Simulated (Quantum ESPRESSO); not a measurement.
## BeSe: valence-band photoemission

What would valence photoemission of BeSe look like, and what sets its shape?

Main program and level: Quantum ESPRESSO 7.5; DFT, LDA, plane waves, ultrasoft GBRV pseudopotentials, scalar-relativistic.

Most raw output is cut from this account.

The database entry behind the starting cell differs from later determinations by our own check (about 1.3 % short), so it need not match the best structure at ambient conditions.

### Step 1. Set-up

It takes space group F-43m (No. 216, cubic). The conventional cell has a = 5.070 Å, b = 5.070 Å, c = 5.070 Å, α = 90.00°, β = 90.00°, γ = 90.00°. Nearest to Se lie 4 Be at 2.20 Å. Be has 4 Se at 2.20 Å nearest. Farther neighbours and most contacts between anions are not listed.

### Step 2. The base run: self-consistent run

First the self-consistent run; potential, DOS and bands follow from it in later steps.

Input file scf.in:

```
&control
  calculation = 'scf'
  prefix = 'pes'
  outdir = './tmp'
  pseudo_dir = './pp'
  tprnfor = .true.
  tstress = .true.
/
&system
  ibrav = 0
  nat = 2
  ntyp = 2
  ecutwfc = 40.0
  ecutrho = 200.0
  occupations = 'smearing'
  nbnd = 13
  smearing = 'fd'
  degauss = 0.00147
/
&electrons
  conv_thr = 1.2e-08
  mixing_beta = 0.5
  electron_maxstep = 120
/
ATOMIC_SPECIES
Se 78.9710 se_lda_v1.uspp.F.UPF
Be 9.0122 be_lda_v1.4.uspp.F.UPF
CELL_PARAMETERS angstrom
 0.000000000 2.535000000 2.535000000
 2.535000000 0.000000000 2.535000000
 2.535000000 2.535000000 0.000000000
ATOMIC_POSITIONS crystal
Se 0.750000000 0.750000000 0.750000000
Be 0.000000000 0.000000000 0.000000000
K_POINTS automatic
10 10 10 0 0 0
```

Command:

```
$ OMP_NUM_THREADS=1 mpirun -n 4 pw.x -nk 4 -in scf.in > scf.out
```

It took 2.8 s on 4 MPI ranks of Arm Neoverse V2, shared host; 11 s of CPU time.

This step gave:

| Property | Result |
| --- | --- |
| free energy | -970.1202 eV |
| Fermi energy | 6.598 eV |
| pressure | 0.5650 GPa |
| gap on the k-mesh | 2.372 eV |

At this level the gap is 2.37 eV on the k-mesh of the self-consistent run, which can miss the band edges.

### Step 3. The base run: levels for the DOS

The levels for the density of states are solved on the fixed potential, without another SCF cycle.

nscf.in, as its differences from scf.in of step 2:

```diff
@@ -1,3 +1,3 @@
 &control
-  calculation = 'scf'
+  calculation = 'nscf'
   prefix = 'pes'
@@ -5,4 +5,3 @@
   pseudo_dir = './pp'
-  tprnfor = .true.
-  tstress = .true.
+  verbosity = 'high'
 /
@@ -23,2 +22,3 @@
   electron_maxstep = 120
+  diago_full_acc = .true.
 /
@@ -35,2 +35,2 @@
 K_POINTS automatic
-10 10 10 0 0 0
+14 14 14 0 0 0
```

Command:

```
$ OMP_NUM_THREADS=1 mpirun -n 4 pw.x -nk 4 -in nscf.in > nscf.out
```

It took 9.3 s on 4 MPI ranks; 37 s of CPU time.

This step gave:

```yaml
fermi_energy: 6.540 eV
```

### Step 4. Projected DOS and spectra

projwfc.x splits the states by atom and shell, which the spectra need, since each shell has its own cross section.

Input file projwfc.in:

```
&projwfc
  prefix = 'pes'
  outdir = './tmp'
  filpdos = 'pes'
  ngauss = 0
  degauss = 0.00735
  DeltaE = 0.05
  Emin = -23.46
  Emax = 18.54
/
```

Command:

```
$ OMP_NUM_THREADS=1 mpirun -n 4 projwfc.x -nk 4 -in projwfc.in > projwfc.out
```

Wall time 0.97 s (4 MPI ranks).

Numbers from this step:

| Property | Result |
| --- | --- |
| zero of energy | valence-band maximum |
| gap from the DOS mesh | 2.373 eV |
| share of occupied states in no projected shell | 0.0028 of the occupied states in the window |

The DOS has structure finer than the step of the table below, so its rows give means over 2 eV, whole bins alone (the curve runs from -15.8 to 12.8 eV). Peaks (eV: height): total -12.3: 2.27, -5.0: 2.17, 4.6: 1.95, 5.9: 2.12; Se 4p -5.0: 1.44, -2.7: 1.27, -2.2: 1.19, -1.4: 1.11; Be 2p 4.6: 0.921, 5.4: 0.713, 5.9: 0.995, 6.8: 0.726; Se 4s -12.3: 1.66, 4.7: 0.305; Be 2s -5.0: 0.402, 4.7: 0.364, 5.0: 0.296, 6.3: 0.311.

The DOS by E, zero at the valence-band maximum; means over each step; values in states/eV/cell:

```csv
E (eV),total,Se 4p,Be 2p,Se 4s,Be 2s
-14,0.250,0.00339,0.0525,0.146,0.0475
-12,0.750,0.00464,0.185,0.521,0.0379
-10,0,0,0,0,0
-8,0,0,0,0,0
-6,0.374,0.240,0.0625,0.00517,0.0642
-4,1.02,0.683,0.180,0.0284,0.125
-2,1.38,0.995,0.325,0.0113,0.0428
0,0.226,0.186,0.0372,7.1e-4,0.00200
2,0.0351,8.5e-4,0.0231,0.00712,7.6e-4
4,0.760,0.0551,0.401,0.105,0.104
6,1.42,0.230,0.653,0.0708,0.183
8,1.05,0.206,0.386,0.0500,0.158
10,0.952,0.156,0.284,0.0237,0.0946
```

This run's widths, added to any smearing of the DOS itself: Gaussian 0.3 eV, Lorentzian 0.2 eV. Table of intensity by binding energy, zero at the valence-band maximum; values in % of the maximum within 13 eV:

```csv
binding energy (eV),21.2 eV,60 eV,600 eV,1486.7 eV,9251.7 eV
-1.0,1.47,0.449,0.979,0.791,0.229
-0.5,2.65,0.745,1.76,1.42,0.396
0.0,11.2,2.65,7.45,6.00,1.59
0.5,36.6,8.73,24.1,19.4,5.14
1.0,66.7,16.8,43.6,35.0,9.29
1.5,91.1,24.5,59.1,47.6,12.7
2.0,97.5,28.7,63.1,50.7,13.8
2.5,97.1,30.7,62.6,50.3,13.8
3.0,83.2,29.6,54.1,43.5,12.5
3.5,65.0,26.2,42.7,34.3,10.1
4.0,57.0,24.6,38.1,30.7,9.50
4.5,55.2,28.8,37.7,30.3,9.83
5.0,97.7,53.4,64.0,50.8,15.0
5.5,43.4,23.1,27.8,22.0,6.27
6.0,13.1,6.99,8.39,6.64,1.89
6.5,2.85,1.52,1.94,1.56,0.518
7.0,1.52,0.849,1.11,0.907,0.346
7.5,1.01,0.619,0.804,0.670,0.295
8.0,0.741,0.520,0.660,0.562,0.287
8.5,0.571,0.487,0.596,0.520,0.307
9.0,0.457,0.503,0.588,0.527,0.357
9.5,0.376,0.572,0.638,0.588,0.447
10.0,0.316,0.720,0.771,0.728,0.609
10.5,0.269,1.03,1.06,1.02,0.922
11.0,0.233,1.74,1.76,1.73,1.64
11.5,-,4.14,4.20,4.17,4.10
12.0,-,32.9,34.4,34.4,34.5
12.5,-,99.1,98.3,98.1,98.0
13.0,-,58.7,52.1,51.6,51.2
13.5,-,33.1,25.8,25.3,24.9
14.0,-,14.6,10.2,9.90,9.69
14.5,-,2.47,1.97,1.92,1.86
15.0,-,1.08,0.940,0.916,0.873
15.5,-,0.663,0.603,0.585,0.548
```

Maxima picked by a test of local sharpness, so broad peaks and shoulders can be missing; peaks within 0.45 eV of a curve's cut are left out. Valence peaks, by row:

```csv
photon energy (eV),binding energy (eV),height (% of the maximum within 13 eV),main shell,its share (%)
21.2,4.959,100,Se 4p,87.91
21.2,2.659,99.22,Se 4p,91.25
21.2,2.159,99.7,Se 4p,92.13
60,12.46,100,Se 4s,83.57
60,4.959,54.75,Be 2s,59.69
60,2.659,32.26,Se 4p,51.85
600,12.41,100,Se 4s,98.63
600,4.909,65.75,Se 4p,91.18
600,2.659,63.88,Se 4p,96.8
600,2.159,64.5,Se 4p,97.25
1487,12.41,100,Se 4s,99.25
1487,4.909,52.22,Se 4p,92.36
1487,2.659,51.31,Se 4p,96.94
1487,2.159,51.87,Se 4p,97.28
9252,12.41,100,Se 4s,99.84
9252,4.909,15.56,Se 4p,79.61
9252,2.659,14.14,Se 4p,90.36
9252,2.159,14.21,Se 4p,91.18
```

Shapes are the site's partial DOS without matrix elements, which overweights lines from ligand s bands. The intensity by emission energy less the core level's binding energy, zero at the valence-band maximum; read off at these points; values in % of the unpolarised maximum:

```csv
emission energy less the core level's binding energy (eV),Se K-beta valence,Se L3-N1
-15.50,1.76,4.79
-15.00,1.96,7.38
-14.50,2.21,13.0
-14.00,2.52,25.9
-13.50,2.88,47.7
-13.00,3.21,78.1
-12.50,3.46,99.7
-12.00,3.67,64.5
-11.50,3.95,27.0
-11.00,4.36,13.2
-10.50,4.93,7.75
-10.00,5.68,5.10
-9.50,6.66,3.63
-9.00,7.95,2.73
-8.50,9.71,2.16
-8.00,12.2,1.78
-7.50,15.7,1.54
-7.00,21.1,1.41
-6.50,29.4,1.43
-6.00,41.6,1.74
-5.50,56.6,2.61
-5.00,69.6,3.98
-4.50,77.3,4.42
-4.00,82.9,4.03
-3.50,89.4,3.55
-3.00,96.0,3.09
-2.50,99.8,2.56
-2.38,100.0,2.45
-2.00,98.2,2.06
-1.50,90.1,1.55
-1.00,76.1,1.11
-0.50,58.9,0.756
0.00,42.7,0.525
0.50,30.2,0.398
1.00,21.7,0.328
```

Window up to 12.8 eV. Shell moments, by row:

```csv
element,shell,occupied states an atom,centre of occupied part (eV),rms width of occupied part (eV),centre up to the window's top (eV),rms width up to the window's top (eV)
Se,4s,1.426,-12.12,2.253,-7.153,8.428
Se,4p,4.225,-2.966,1.612,-0.2225,5.029
Be,2s,0.6378,-6.564,4.107,2.532,7.325
Be,2p,1.685,-5.634,4.573,3.039,6.638
```

The spectra weight each projected shell by its atomic cross section (Dirac–Hartree–Slater) and angular factor, for linear light with the analyser at 30° from the polarisation. Broadening, on top of any smearing of the DOS itself: a Gaussian of 0.3 eV and a Lorentzian of 0.2 eV plus 0 times the binding energy (full widths). Curves are cut 10 eV under the photon energy, above any shell that the free atom's threshold puts out of reach, or at the lower edge of the window: 11.2 eV at 21.2 eV, 15.8 eV at 60 eV, 15.8 eV at 600 eV, 15.8 eV at 1486.7 eV and 15.8 eV at 9251.7 eV. Dipole terms alone, which is rough above 3 keV; no background, satellites or final-state effects.

How the area divides among the shells (%):

```csv
shell,21.2 eV,60 eV,600 eV,1486.7 eV,9251.7 eV
Se 4s,0.0,37.0,31.6,37.0,69.8
Se 4p,91.1,24.8,66.6,62.3,30.0
Be 2s,3.6,27.9,1.7,0.7,0.2
Be 2p,5.3,10.3,0.0,0.0,0.0
```

Cross sections used, in Mb an electron:

```csv
shell,21.2 eV,60 eV,600 eV,1486.7 eV,9251.7 eV
Se 4s,-,0.091,0.0052,0.0011,2.4e-5
Se 4p,2.0,0.044,0.0041,6.9e-4,4.9e-6
Be 2s,0.70,0.15,6.4e-4,4.6e-5,1.4e-7
Be 2p,0.45,0.026,1.2e-5,3.4e-7,1.8e-10
```

### Step 5. The base run: bands

The bands are solved at chosen points on the fixed potential.

bands.in, as its differences from nscf.in of step 3:

```diff
@@ -1,3 +1,3 @@
 &control
-  calculation = 'nscf'
+  calculation = 'bands'
   prefix = 'pes'
@@ -34,3 +34,12 @@
 Be 0.000000000 0.000000000 0.000000000
-K_POINTS automatic
-14 14 14 0 0 0
+K_POINTS crystal
+92
+ 0.00000000 0.00000000 0.00000000 1
+ -0.03333333 -0.03333333 0.00000000 1
+ -0.06666667 -0.06666667 0.00000000 1
+ -0.10000000 -0.10000000 0.00000000 1
+ -0.13333333 -0.13333333 0.00000000 1
+ -0.16666667 -0.16666667 0.00000000 1
+ ! [... 84 more points ...]
+ -0.50000000 -0.48333333 0.01666667 1
+ -0.50000000 -0.50000000 0.00000000 1
```

Command:

```
$ OMP_NUM_THREADS=1 mpirun -n 4 pw.x -nk 4 -in bands.in > bands.out
```

Run time: 7.7 s. Hardware: 4 MPI ranks; 30 s of CPU time.

Numbers from this step:

```
gap on the path              : 2.373 eV
least direct gap on the path : 4.488 eV
valence top on path          : -2.00e-4 eV
```

Electronic bands along the path, in eV, zero at the valence-band maximum; v1 is the highest filled band, c1 the lowest empty one:

```csv
point,v3,v2,v1,c1,c2,c3,c4
Γ,0.00,0.00,0.00,4.49,4.94,4.94,4.94
0.47 of the way,-2.80,-1.62,-1.62,3.74,5.98,7.78,7.78
X,-5.29,-2.83,-2.83,2.37,4.13,11.94,11.94
0.47 of the way,-5.19,-3.34,-2.73,2.84,4.70,11.33,11.43
U,-4.83,-4.30,-2.37,3.59,6.83,9.84,10.22
jump to K,-4.83,-4.30,-2.37,3.59,6.83,9.84,10.22
0.47 of the way,-4.03,-2.54,-0.77,5.34,6.31,6.75,7.96
Γ,0.00,0.00,0.00,4.49,4.94,4.94,4.94
0.53 of the way,-3.85,-0.73,-0.73,4.50,5.92,5.92,8.75
L,-6.01,-1.15,-1.15,4.41,5.91,5.91,9.89
0.53 of the way,-5.42,-3.16,-2.11,5.41,5.82,8.73,9.69
W,-4.55,-4.08,-3.54,6.07,7.14,7.26,8.28
0.53 of the way,-5.08,-3.28,-3.19,3.49,5.07,10.34,10.86
X,-5.29,-2.83,-2.83,2.37,4.13,11.94,11.94
```

At this level the gap is 2.37 eV on the path.

The path shows an indirect gap of 2.37 eV (valence top at Γ, conduction bottom at X). The least direct gap is 4.49 eV.

### Step 6. Other settings: self-consistent run

The geometry of step 2 again, with the solver changed.

This step: DFT, LDA, plane waves, ultrasoft GBRV pseudopotentials, scalar-relativistic; changed: diagonalization = "ppcg" (Quantum ESPRESSO 7.5).

Other settings are tried.

scf.in, as its differences from that of step 2:

```diff
@@ -23,2 +23,3 @@
   electron_maxstep = 120
+  diagonalization = 'ppcg'
 /
```

Command:

```
$ OMP_NUM_THREADS=1 mpirun -n 4 pw.x -nk 4 -in scf.in > scf.out
```

The job ended after 0.5 s (4 MPI ranks).

The program refused the input before any cycle.

### Step 7. Other settings: self-consistent run

The geometry of step 2 again, with the k-mesh changed.

This step: DFT, LDA, plane waves, ultrasoft GBRV pseudopotentials, scalar-relativistic; changed: K_POINTS = [5, 5, 5] (Quantum ESPRESSO 7.5).

scf.in, as its differences from that of step 6:

```diff
@@ -23,3 +23,2 @@
   electron_maxstep = 120
-  diagonalization = 'ppcg'
 /
@@ -36,2 +35,2 @@
 K_POINTS automatic
-10 10 10 0 0 0
+5 5 5 0 0 0
```

It took 1.5 s on 4 MPI ranks; 5.6 s of CPU time.

Residual by cycle:

cycle, log10 residual and a bar from the least value:
```
        1       -0.3 ##############################
        2       -1.1 ##########################
        3       -2.9 ###################
        4       -4.9 ###########
        5       -6.3 #####
        6       -7.5
```

The run finished with changed settings (K_POINTS = [5, 5, 5]); it serves as a test.

### Step 8. Other settings: levels for the DOS

This step: DFT, LDA, plane waves, ultrasoft GBRV pseudopotentials, scalar-relativistic (Quantum ESPRESSO 7.5).

nscf.in is that of step 3.

Command:

```
$ OMP_NUM_THREADS=1 mpirun -n 4 pw.x -nk 4 -in nscf.in > nscf.out
```

The job ended after 9.3 s (4 MPI ranks).

The run finished; it serves as a test, and its numbers are not taken as the result.

### Step 9. Projected DOS and spectra

This step: DFT, LDA, plane waves, ultrasoft GBRV pseudopotentials, scalar-relativistic; changed: K_POINTS = [5, 5, 5] (Quantum ESPRESSO 7.5).

projwfc.in is that of step 4.

Command:

```
$ OMP_NUM_THREADS=1 mpirun -n 4 projwfc.x -nk 4 -in projwfc.in > projwfc.out
```

The job ended after 0.98 s (4 MPI ranks).

The run finished with changed settings (K_POINTS = [5, 5, 5]); it serves as a test.

The two runs compared:

```csv
quantity,this run,sound run,difference
gap from the DOS mesh (eV),2.366,2.373,-0.00700
share of occupied states in no projected shell (of the occupied states in the window),0.0027,0.0028,-1.0e-4
```

### Step 10. What came out

```yaml
least_gap_on_the_mesh_and_the_path: 2.37 eV
strongest_listed_peak_within_13_ev_of_the_zero_at_1486p7_ev: 12.4 eV binding, mostly Se 4s
strongest_listed_peak_within_13_ev_of_the_zero_at_21p2_ev: 5.0 eV binding, mostly Se 4p
```

BeSe is an insulator or semiconductor at the base level (gap 2.37 eV), and its valence spectrum changes with photon energy as the shells' cross sections do. At 21.2 eV the valence spectrum has its highest listed peaks within 10.8 eV at 2.2 eV (Se 4p), 2.7 eV (Se 4p) and 5.0 eV (Se 4p). At 1486.7 eV the valence spectrum has its highest listed peaks within 13 eV at 2.2 eV (Se 4p), 2.7 eV (Se 4p), 4.9 eV (Se 4p) and 12.4 eV (Se 4s). The shell named is the one with most of the intensity, cross sections included, not always the one with most states there. In the main run, from 1486.7 eV towards hard X-rays the Se 4s share grows by 33 points, as its cross section falls more slowly with photon energy than those of the shells it gains on. At 21.2 eV the area is led by Se 4p (91 %), at 9251.7 eV by Se 4s (70 %), a shell that the model's window at 21.2 eV leaves out. These are Kohn–Sham levels; self-energy shifts and satellites are missing. Semilocal Kohn–Sham gaps are too small as a rule.

[Logs are printed without paths, hosts, clocks, repeated set-up lines and the standing remarks that a program may print on its own settings, such as how far it seeks lower states.]

[Hosts, paths, dates, database ids (printed as entryN), source tags and the programs' standing remarks are cut or masked in the printed files.]

[Maps of the electrostatic potential energy from the unnamed code leave out the sawtooth potential of an applied field or a dipole correction, so their vacuum need not be flat; work functions include it.]

[Peak lists hold at most the 14 tallest peaks of each spectrum; further lines can be left out.]
